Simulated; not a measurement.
## Charge state 0 of Li_Mg in LiMgVO4 (Cmcm)

How does the lattice of LiMgVO4 (Cmcm) respond to Li_Mg at charge 0, and which states lie at the filling edge? The model is a cell of 56 host atoms with 1 Mg taken out and 1 Li put in.

Program: an electronic-structure code. Level of theory: plane-wave PAW DFT, PBEsol and r2SCAN; relaxation and single points of a defect supercell. Results are calculated unless marked as measured.

This is a report of a sequence of runs, with most program output left out.

## 1. The structure

The cell holds 56 atoms: 9 Li, 7 Mg, 8 V and 32 O. Cell: a = 10.594 Å, b = 8.385 Å, c = 10.248 Å, α = 68.5°, β = 47.4°, γ = 64.1°. It derives from LiMgVO4 (space group Cmcm). Nearest the centre at fractional (0.250, 0.750, 0.750): Li14 at 0.00 Å, O26 at 2.08 Å, O42 at 2.08 Å, O34 at 2.12 Å, O52 at 2.12 Å, O48 at 2.12 Å, O30 at 2.12 Å, Mg9 at 3.11 Å.

Screening for the image-charge correction: ε∞ = (3.63, 3.69, 3.60), ε0 = (12.15, 8.58, 7.38), from a response run on this crystal (DFPT, PBEsol) at that run's own cell.

The cell's shortest repeat is 8.4 Å.

Spin is on, and the cell's moment is fixed at 1 μB.

## 2. Relaxing the atoms, PBEsol

Random displacements of about 0.05 Å break the site symmetry at the start, so that the relaxation can reach a distorted minimum if there is one. Forces are taken at one point at (¼, ¼, ¼). The electron count is odd, so at least one spin is unpaired; this run locks the moment at 1 μB.

File q0_M1.relax/input.yaml:

```yaml
crystal:
  lattice:
    - [0.0, 8.5717248, 6.22503206]
    - [5.61714234, 0.0, 6.22503206]
    - [5.61714234, 8.5717248, 0.0]
  atoms:
    - { symbol: Li, position: [0.4561773, 0.2938227, 0.2061773] }
    - { symbol: Li, position: [0.4561773, 0.2938227, 0.7061773] }
    - { symbol: Li, position: [0.9561773, 0.7938227, 0.2061773] }
    - { symbol: Li, position: [0.9561773, 0.7938227, 0.7061773] }
    - { symbol: Li, position: [0.0438227, 0.2061773, 0.2938227] }
    - { symbol: Li, position: [0.0438227, 0.2061773, 0.7938227] }
    - { symbol: Li, position: [0.5438227, 0.7061773, 0.2938227] }
    - { symbol: Li, position: [0.5438227, 0.7061773, 0.7938227] }
    - { symbol: Mg, position: [0.0, 0.5, 0.0] }
    - { symbol: Mg, position: [0.0, 0.5, 0.5] }
    - { symbol: Mg, position: [0.5, 0.0, 0.0] }
    - { symbol: Mg, position: [0.5, 0.0, 0.5] }
    - { symbol: Mg, position: [0.25, 0.75, 0.25] }
    - { symbol: Li, position: [0.25, 0.75, 0.75] }
    - { symbol: Mg, position: [0.75, 0.25, 0.25] }
    - { symbol: Mg, position: [0.75, 0.25, 0.75] }
    - { symbol: V, position: [0.30234376, 0.44765624, 0.05234376] }
    - { symbol: V, position: [0.30234376, 0.44765624, 0.55234376] }
    - { symbol: V, position: [0.80234376, 0.94765624, 0.05234376] }
    - { symbol: V, position: [0.80234376, 0.94765624, 0.55234376] }
    - { symbol: V, position: [0.19765624, 0.05234376, 0.44765624] }
    - { symbol: V, position: [0.19765624, 0.05234376, 0.94765624] }
    - { symbol: V, position: [0.69765624, 0.55234376, 0.44765624] }
    - { symbol: V, position: [0.69765624, 0.55234376, 0.94765624] }
    - { symbol: O, position: [0.35567399, 0.61446977, 0.38553023] }
    - { symbol: O, position: [0.35567399, 0.61446977, 0.88553023] }
    - { symbol: O, position: [0.85567399, 0.11446977, 0.38553023] }
    - { symbol: O, position: [0.85567399, 0.11446977, 0.88553023] }
    - { symbol: O, position: [0.25754378, 0.99245622, 0.26235582] }
    - { symbol: O, position: [0.25754378, 0.99245622, 0.76235582] }
    - { symbol: O, position: [0.75754378, 0.49245622, 0.26235582] }
    - { symbol: O, position: [0.75754378, 0.49245622, 0.76235582] }
    - { symbol: O, position: [0.24245622, 0.50754378, 0.23764418] }
    - { symbol: O, position: [0.24245622, 0.50754378, 0.73764418] }
    - { symbol: O, position: [0.74245622, 0.00754378, 0.23764418] }
    - { symbol: O, position: [0.74245622, 0.00754378, 0.73764418] }
    - { symbol: O, position: [0.36446977, 0.10567399, 0.39432601] }
    - { symbol: O, position: [0.36446977, 0.10567399, 0.89432601] }
    - { symbol: O, position: [0.86446977, 0.60567399, 0.39432601] }
    - { symbol: O, position: [0.86446977, 0.60567399, 0.89432601] }
    - { symbol: O, position: [0.14432601, 0.88553023, 0.11446977] }
    - { symbol: O, position: [0.14432601, 0.88553023, 0.61446977] }
    - { symbol: O, position: [0.64432601, 0.38553023, 0.11446977] }
    - { symbol: O, position: [0.64432601, 0.38553023, 0.61446977] }
    - { symbol: O, position: [0.48764418, 0.26235582, 0.49245622] }
    - { symbol: O, position: [0.48764418, 0.26235582, 0.99245622] }
    - { symbol: O, position: [0.98764418, 0.76235582, 0.49245622] }
    - { symbol: O, position: [0.98764418, 0.76235582, 0.99245622] }
    - { symbol: O, position: [0.01235582, 0.23764418, 0.00754378] }
    - { symbol: O, position: [0.01235582, 0.23764418, 0.50754378] }
    - { symbol: O, position: [0.51235582, 0.73764418, 0.00754378] }
    - { symbol: O, position: [0.51235582, 0.73764418, 0.50754378] }
    - { symbol: O, position: [0.13553023, 0.39432601, 0.10567399] }
    - { symbol: O, position: [0.13553023, 0.39432601, 0.60567399] }
    - { symbol: O, position: [0.63553023, 0.89432601, 0.10567399] }
    - { symbol: O, position: [0.63553023, 0.89432601, 0.60567399] }
  host:
    repeats: [1, 1, 1]
    atoms:
      - { symbol: Li, position: [0.4561773, 0.2938227, 0.2061773] }
      - { symbol: Li, position: [0.4561773, 0.2938227, 0.7061773] }
      # ... 54 more atoms of the perfect host
basis:
  ecutwfc: 420
  xc_grid: 2
hamiltonian:
  xc: pbesol
kpoints:
  mp_grid: { grid: [1, 1, 1], shift: [0.25, 0.25, 0.25] }
magnetization:
  spin_polarized: true
  initial_magnetization: 1
  spin_locking: { lock_magnetization: hard }
scf:
  occupations: { method: fixed }
  max_iter: 80
output:
  forces: true
  charged_corrections:
    epsilon: [3.63, 3.69, 3.6]
    static_epsilon: [12.15, 8.58, 7.38]
    defect_position: [0.25, 0.75, 0.75]
relax:
  f_tol: 0.02
  max_steps: 80
  random_displacement: { amplitude: 0.05, seed: 6811 }
checkpoint:
  write: "../q0_M1.relax.run"
  compress: false
  write_wavefunctions: true
  write_every: 100000
```

Run with:

```sh
$ dft run input.yaml --threads 4 --pin off --max-ram 7536MiB --backend cpu --events-out ev --progress --plain --runs-dir out
```

Wall time 2.2 min (4 threads of Arm Neoverse V1, shared host); peak memory 2 GiB.

Step by step:

```
step  energy less that of the first step (eV)  largest force component (eV/Å)
   1                                   0.0000                          3.2359
   2                                  -1.0006                          1.6616
   3                                  -1.1798                          0.5257
   4                                  -1.3789                          0.3317
   5                                  -1.4154                          0.0554
   6                                  -1.4167                          0.0457
   7                                  -1.4184                          0.0116
```

The atoms that moved most (Å, from the sites as typed, ahead of the random displacement, the mean shift of all atoms taken out):

```
atom      dx      dy      dz  length
 O30   0.046   0.005   0.066   0.081
 O52  -0.045   0.000   0.067   0.081
 O48   0.045   0.001  -0.067   0.081
 O34  -0.046  -0.005  -0.066   0.080
 O28  -0.039   0.003   0.022   0.045
 O42   0.007  -0.038  -0.021   0.044
 O26  -0.007   0.038   0.021   0.044
 O44   0.037  -0.003  -0.022   0.043
```

The largest force component ends at 0.0116 eV/Å, within the tolerance of 0.02 eV/Å. The energy fell by 1.42 eV, counted from the randomly displaced start.

Neighbours of Li14 at the end:

```
atom  distance (Å)
 O42         2.112
 O26         2.113
 O48         2.199
 O34         2.201
 O30         2.201
 O52         2.202
 Mg9         3.088
Mg12         3.089
```

## 3. Single point on the relaxed structure

The relaxed structure is kept and the sampling changed to a 2×2×2 shifted mesh. This run also reports how far each state near the gap is spread, and the spin density at the nuclei.

The sampling is now a 2×2×2 shifted mesh.

File q0_M1.point/input.yaml:

```yaml
crystal:
  checkpoint: "../q0_M1.relax.run"
  host: checkpoint
basis:
  ecutwfc: 420
  xc_grid: 2
hamiltonian:
  xc: pbesol
kpoints:
  mp_grid: { grid: [2, 2, 2], shift: [0.5, 0.5, 0.5] }
magnetization:
  spin_polarized: true
  initial_magnetization: 1
  spin_locking: { lock_magnetization: hard }
scf:
  occupations: { method: fermi_dirac, width: 0.01 }
  max_iter: 80
output:
  forces: true
  eigenvalues: true
  charged_corrections:
    epsilon: [3.63, 3.69, 3.6]
    static_epsilon: [12.15, 8.58, 7.38]
    defect_position: [0.25, 0.75, 0.75]
  eigenstates: { localisation: true }
  populations: true
  efg: {}
  band_densities: [{ bands: [v1, v1] }, { bands: [c1, c1] }]
  write_density: true
  write_potential: true
  volumetric_format: npy
  elf: true
checkpoint:
  read: "../q0_M1.relax.run"
  write: "../q0_M1.point.run"
  compress: false
  write_wavefunctions: false
  write_every: 100000
```

Run time: 2.7 min. Hardware: 4 threads; peak memory 3.3 GiB; 10 min of CPU time.

Under PBEsol at a 2×2×2 shifted mesh the largest force component on this structure is 0.10 eV/Å, so it isn't at rest in these settings.

States next to the filling edge at the first k-point, on the run's own zero (eigenstates.tsv). The participation number counts the atoms that a state is spread over, of 56; bands count from 0.

```
spin  band  energy (eV)  occupation  participation  largest share on  share
down   190        4.588        1.00           24.7               O39   0.06
down   191        4.598        1.00           25.6               O38   0.07
down   192        4.679        1.00           21.4               O25   0.08
down   193        4.782        1.00           32.7               O31   0.04
down   194        4.819        1.00           23.2               O42   0.09
down   195        4.946        0.81           17.7               O53   0.09
down   196        5.092        0.00           15.5               O28   0.10
down   197        8.567        0.00           12.5               V20   0.17
down   198        8.685        0.00            9.4               V20   0.21
down   199        8.707        0.00            6.6               V20   0.27
down   200        8.742        0.00           12.9               V24   0.13
  up   191        4.527        1.00           21.7               O38   0.08
  up   192        4.557        1.00           26.4               O48   0.06
  up   193        4.672        1.00           22.0               O53   0.08
  up   194        4.743        1.00           27.4               O31   0.05
  up   195        4.869        1.00           18.1               O44   0.10
  up   196        4.915        1.00           16.7               O39   0.09
  up   197        8.569        0.00           12.3               V20   0.17
  up   198        8.678        0.00            9.3               V20   0.21
  up   199        8.706        0.00            6.6               V20   0.27
  up   200        8.743        0.00           13.0               V24   0.13
  up   201        8.759        0.00           11.7               V21   0.15
```

Valence electrons by atom (Löwdin), nearest atoms first, with the excess over far atoms of the same element, which can also hold differences between inequivalent host sites (the log counts sites from 0):

```
atom  distance from the centre (Å)  electrons  excess
Li14                          0.01      2.283  -0.008
 O42                          2.11      6.649  -0.198
 O26                          2.11      6.649  -0.198
 O30                          2.20      6.806  -0.041
 O48                          2.20      6.807  -0.040
 O52                          2.20      6.807  -0.040
 O34                          2.21      6.806  -0.041
Mg12                          3.08      8.398  -0.006
```

The largest moments in the atoms' spheres: O42 0.09, O26 0.09, O28 0.09, O44 0.09, O25 0.08, O41 0.08 μB.

Contact couplings A = (2/3) μ0 ge μB gN μN ρs / (2S h), for each element's most abundant magnetic isotope:

```
atom  isotope  distance from the centre (Å)  contact spin density (e/Å³)  A (MHz)
 V23      51V                          3.45                      -0.0227     -4.0
 V19      51V                          3.45                      -0.0227     -4.0
 V22      51V                          3.45                      -0.0214     -3.7
 V18      51V                          3.46                      -0.0213     -3.7
 O28      17O                          3.55                       0.0403     -3.6
 O44      17O                          3.56                       0.0401     -3.6
 O25      17O                          3.56                       0.0384     -3.4
 O41      17O                          3.55                       0.0384     -3.4
 V21      51V                          3.42                      -0.0172     -3.0
 V17      51V                          3.43                      -0.0171     -3.0
```

Spin density in the bc plane at fractional x = 0.250, through the centre, with atoms of Mg and Li and V and O within 0.45 Å of it.

Ten even steps from '_' (-0.70 × 1e-2 e/Å³) to '@' (4.50 × 1e-2 e/Å³), each cell a mean:
```
__..........................--==::......::..__
______........................--::..........__
______........................................
..____........................................
==--......................................--==
####--............::++==**::..............==@@
::::::............::**##%%==::..............--
......................::::::..................
..................____........................
..................________..........::::......
....................______..........--==::....
............................::::....::----....
__..........................--==--......::..__
______........................----..........__
______........................................
..____........................................
--::......................................::::
==--................::--++::..............::++
::..................--++==::................--
......................::......................
..................____........................
..................______............::........
....................______..........--==::....
............................::::....::----....
```
Columns run along b (8.4 Å), rows up along c (10.2 Å). Atoms in or near the plane, at fractional coordinates: Mg at (0.75, 0.25), Li at (0.75, 0.75), V at (0.45, 0.05), V at (0.45, 0.55), V at (0.05, 0.45), V at (0.05, 0.95), O at (0.99, 0.26), O at (0.00, 0.76), O at (0.51, 0.24), O at (0.50, 0.74).

Valence density in the bc plane at fractional x = 0.250, through the centre, with atoms of Mg and Li and V and O within 0.45 Å of it. It is the smooth field of the valence electrons, not physical close to the nuclei.

Values in e/Å³, 13 rows by 16 columns, each cell a mean:
```
 5  3  1  0  0  0  0  0  0  0  1  0  0  0  0  1
 3  3  1  0  0  0  0  0  0  0  0  0  0  0  0  1
 4  1  0  0  0  0  1  2  1  0  0  2  2  0  1  3
 3  1  0  0  0  0  1  4  5  1  0  2  4  0  0  2
 0  0  0  0  0  0  1  3  1  1  0  0  0  0  0  0
 0  0  0  0  0  1  2  6  3  0  0  0  0  0  0  0
 1  1  1  0  0  0  0  1  1  0  1  0  0  0  0  1
 6  4  1  0  0  0  0  0  0  0  1  0  0  0  0  1
 2  1  0  0  0  0  0  0  0  0  0  1  0  0  1  2
 5  1  0  0  0  0  1  4  5  1  0 10 15  1  1  4
 1  1  0  0  0  0  1  2  3  1  0  1  3  1  0  0
 0  0  0  0  0  0  2  5  2  0  0  0  0  0  0  0
 0  0  0  0  0  0  1  2  2  0  0  0  0  1  1  0
```
Columns run along b (8.4 Å), rows up along c (10.2 Å). Atoms in or near the plane, at fractional coordinates: Mg at (0.75, 0.25), Li at (0.75, 0.75), V at (0.45, 0.05), V at (0.45, 0.55), V at (0.05, 0.45), V at (0.05, 0.95), O at (0.99, 0.26), O at (0.00, 0.76), O at (0.51, 0.24), O at (0.50, 0.74).

ELF in the bc plane at fractional x = 0.250, through the centre, with atoms of Mg and Li and V and O within 0.45 Å of it. It is the smooth field of the valence electrons, not physical close to the nuclei.

Ten even steps from '_' (0.02) to '@' (0.97), each cell a mean:
```
++----****::__..==++::__..==####==____----..--
##**==--++--______....__..==**##**::________==
++**++::::::______________..--++==::____..::::
==--::..________..--==--..____..______..++##**
****--..________==##%%%%**--____====__..**%%##
==####==______..++####**%%##--..%%@@**__==%%##
##%%##++..______::**##==**%%**..--%%##....**%%
**##**--__________::==**##%%**..__________..==
......______......==++--==++--____..::--..____
____________----::++####--..______::++**++--__
__::--::____--**==--++##==......__..++####++..
__::++**--__..++**==::::..::++++..__--****--..
==----****::__..==++::__..++####++..__::--..--
##**==--++--______....__..==####**--________==
++**++::::::______________..==++++::____..::::
==--::__________..--====::______..____..++##**
****::__________--##%%%%##==__..----....**%%**
==####--________==##%%++####--..--::--..==%%**
##%%##==________..++##++++%%**..::----....**%%
**##**::__________..--**##%%**..__....____::++
..::..______......==++----==--..__..::::::____
____________--==::==####--..______--**##**--__
__::--::____--**++--++**==......__::**####++..
__::++**--__..++**==::::..::++==..__--****==..
```
Columns run along b (8.4 Å), rows up along c (10.2 Å). Atoms in or near the plane, at fractional coordinates: Mg at (0.75, 0.25), Li at (0.75, 0.75), V at (0.45, 0.05), V at (0.45, 0.55), V at (0.05, 0.45), V at (0.05, 0.95), O at (0.99, 0.26), O at (0.00, 0.76), O at (0.51, 0.24), O at (0.50, 0.74).

## 4. Single point, r2SCAN

r2SCAN on the same structure is run to see how far the result rests on the functional, though not on the errors that semilocal functionals share; the sampling changes too, to one point at (¼, ¼, ¼), so differences hold both changes.

The sampling is now one point at (¼, ¼, ¼).

File q0_M1.r2scan/input.yaml:

```yaml
crystal:
  checkpoint: "../q0_M1.relax.run"
  host: checkpoint
basis:
  ecutwfc: 500
  xc_grid: 2
hamiltonian:
  xc: r2scan
kpoints:
  mp_grid: { grid: [1, 1, 1], shift: [0.25, 0.25, 0.25] }
magnetization:
  spin_polarized: true
  initial_magnetization: 1
  spin_locking: { lock_magnetization: hard }
scf:
  occupations: { method: fermi_dirac, width: 0.01 }
  max_iter: 80
output:
  forces: true
  eigenvalues: true
  charged_corrections:
    epsilon: [3.63, 3.69, 3.6]
    static_epsilon: [12.15, 8.58, 7.38]
    defect_position: [0.25, 0.75, 0.75]
checkpoint:
  write: "../q0_M1.r2scan.run"
  compress: false
  write_wavefunctions: false
  write_every: 100000
```

Wall time 75 s (4 threads); peak memory 2.5 GiB; 4.9 min of CPU time.

Under r2SCAN at one point at (¼, ¼, ¼) the largest force component on this structure is 0.09 eV/Å. Filled and empty levels lie 0.21 eV apart, against 0.13 eV under PBEsol at the same k-points.

The largest moments in the atoms' spheres: O42 0.12, O26 0.12, O28 0.11, O44 0.11, O25 0.10, O41 0.10 μB.

From the caveats of place-levels on the PBEsol run of this state at a 2×2×2 shifted mesh, each cut to its opening words:

- charge 0 (1 μB): its alignment with the host at atomic sites is doubtful: the mean over the far sites moves by +0.0545 eV from their farther parts to their nearer, more than [...]

## 5. Results

| Property | Result |
| --- | --- |
| charge | 0 |
| total moment | 1.00 μB, locked in the input |
| energy gained in the first finished relaxation of this state as set up | 1.42 eV, from the randomly displaced start |
| largest displacement from the ideal sites (PBEsol) | 0.08 Å |
| neighbours of Li14 (PBEsol) | O 2.11, O 2.11, O 2.20, O 2.20, O 2.20, O 2.20 Å |
| move of Li14 off its site | 0.00 Å |
| states at the filling edge | filled in part |
| largest moment in an atom's sphere | 0.09 μB on O42; 5 others come within a tenth of that |
| largest moment in an atom's sphere | 0.12 μB on O42; 3 others come within a tenth of that |

At charge 0 the cell relaxes by 1.42 eV from its start (a figure that depends in part on that start) in its first finished relaxation; after the last one (PBEsol) atoms stand up to 0.08 Å from the ideal sites. place-levels (PBEsol) holds charge 0 at 1 μB, and puts (0/−1) at 0.07 eV above the valence top, with a gap of 3.41 eV. The energy fell by 1.418 eV from the randomly displaced start; against the sites as typed, O30 ends farthest off, by 0.08 Å, once the mean shift is taken out. Under PBEsol at a 2×2×2 shifted mesh the largest force component on this structure is 0.10 eV/Å, so it isn't at rest in these settings. Under PBEsol at a 2×2×2 shifted mesh, some levels at the filling edge are filled in part, under a smearing of 0.01 eV. Keep in mind: the images are only 8.4 Å apart; PBEsol makes the gap too small and tends to spread out bound carriers; force components of up to 0.10 eV/Å remain in a run at the final settings.

[Logs are printed without paths, hosts, clocks, repeated set-up lines and the standing remarks that a program may print on its own settings, such as how far it seeks lower states.]

[Hosts, paths, dates, database ids (printed as entryN), source tags and the programs' standing remarks are cut or masked in the printed files.]

[A defect's name tells the site on which it was built; relaxed atoms can leave that site.]

[For some hosts the program warned that the k-mesh of the response run may be too coarse for force constants and the static dielectric constant; such warnings are not shown here.]
